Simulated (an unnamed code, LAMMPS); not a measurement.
**What do other settings change for liquid acetonitrile at 298 K (186 atoms)?**

Density of this cell: 0.782 g/cm³. The cell holds 186 atoms: 62 C, 31 N and 93 H. Cell: a = 13.929 Å, b = 13.929 Å, c = 13.929 Å, α = 90.0°, β = 90.0°, γ = 90.0°. 31 acetonitrile placed at random, at 0.782 g/cm³; overlaps pushed apart, then 10 ps at 398 K with MMFF94 bonds, angles, torsions, charges and radii (Halgren, J. Comput. Chem. 17, 490 (1996)) in harmonic and 12-6 forms. Snapshot after 20 ps at 298 K and fixed volume. The starting density is a measured one.

Geometry: as built.

Reference run: Kohn-Sham DFT, PBE+D3(BJ), PAW (set soft_2), plane waves (unnamed code), cutoff 420 eV, Γ point, fixed occupations.

```
r.m.s. force component                           : 0.9816 eV/Å
pressure                                         : 0.1942 GPa
gap (highest filled to lowest empty level) : 5.851 eV
SCF cycles                                       : 11
time                                             : 90 s on 4 threads of Arm Neoverse N1, shared host
```

Q: Estimate how much each variant changes the results, and its time and memory.
- charge +1 (smearing 0.025 eV, spin polarised)
- functional LDA (no dispersion)
- functional r2SCAN+D3(BJ) (500 eV)
- support functions medium
- cutoff 250 eV
- functional RPBE+D3(BJ)
- dispersion D3(BJ)+ATM
- cutoff 200 eV
- scf.convergence.dr2_threshold = 1e-09 and scf.n_extra_bands = 16

Each row is set against the plane-wave reference (Kohn-Sham DFT, PBE+D3(BJ), PAW (set soft_2), plane waves; r.m.s. force component 0.982 eV/Å). Energies are set beside the reference only for runs with its functional, potentials and electron count. The program adds a Pulay correction for the finite basis to its stress, so pressure follows the cutoff otherwise than in a code without one. Times are for 4 threads of Arm Neoverse N1, shared host. The reference's time includes ELF and grids, which some other runs skip.

```tsv
run	Δ force, r.m.s. (meV/Å)	share of r.m.s. force (%)	Δ energy (meV/atom)	Δ pressure (GPa)	Δ gap (eV)	cycles	time	host memory (GiB)
reference	-	-	-	-	-	11	90 s	3.3
charge +1 (smearing 0.025 eV, spin polarised)	83.6	8.51	-	-	-	51	8 min	5.8
functional LDA (no dispersion)	250	25.5	-	-1.20	-0.159	12	87 s	3.1
functional r2SCAN+D3(BJ) (500 eV)	312	31.8	-	-1.43	0.539	12	3.8 min	7.4
support functions medium	7.14	0.728	-3.87	-0.0292	8.0e-4	14	5.2 min	3.8
cutoff 250 eV	225	23.0	389	0.765	-0.0676	12	50 s	1.8
functional RPBE+D3(BJ)	99.1	10.1	-	0.405	-0.0053	11	85 s	3.3
dispersion D3(BJ)+ATM	0.225	0.0229	-	0.0335	0	11	88 s	3.3
cutoff 200 eV	625	63.6	1173	0.539	-0.266	12	40 s	1.4
scf.convergence.dr2_threshold = 1e-09 and scf.n_extra_bands = 16	0.029	0.0029	0	0	0	15	80 s	2.6
```

Among the changes of functional, dispersion, potentials or spin set against this reference, functional r2SCAN+D3(BJ) (500 eV) moves the forces most, by 312 meV/Å r.m.s. (32 %). Among numerical settings the force difference runs from 0.029 meV/Å (scf.convergence.dr2_threshold = 1e-09 and scf.n_extra_bands = 16) to 625 meV/Å (cutoff 200 eV). At 186 atoms the run with support functions medium takes roughly 3.5 times the time of plane waves (whose run also made extra analyses, so the like-for-like ratio is larger), in 14 SCF cycles against 11. Differences between support functions and plane waves include what basis error the plane-wave run still has. 

[Logs are printed without paths, hosts, clocks, repeated set-up lines and the standing remarks that a program may print on its own settings, such as how far it seeks lower states.]

[Hosts, paths, dates, database ids (printed as entryN), source tags and the programs' standing remarks are cut or masked in the printed files.]

[The MMFF94 radii named for the starting cell were scaled by 0.96; in molecules described by MMFF94, hydrogen bound to N, O or S took a small fixed 12-6 site in their place.]
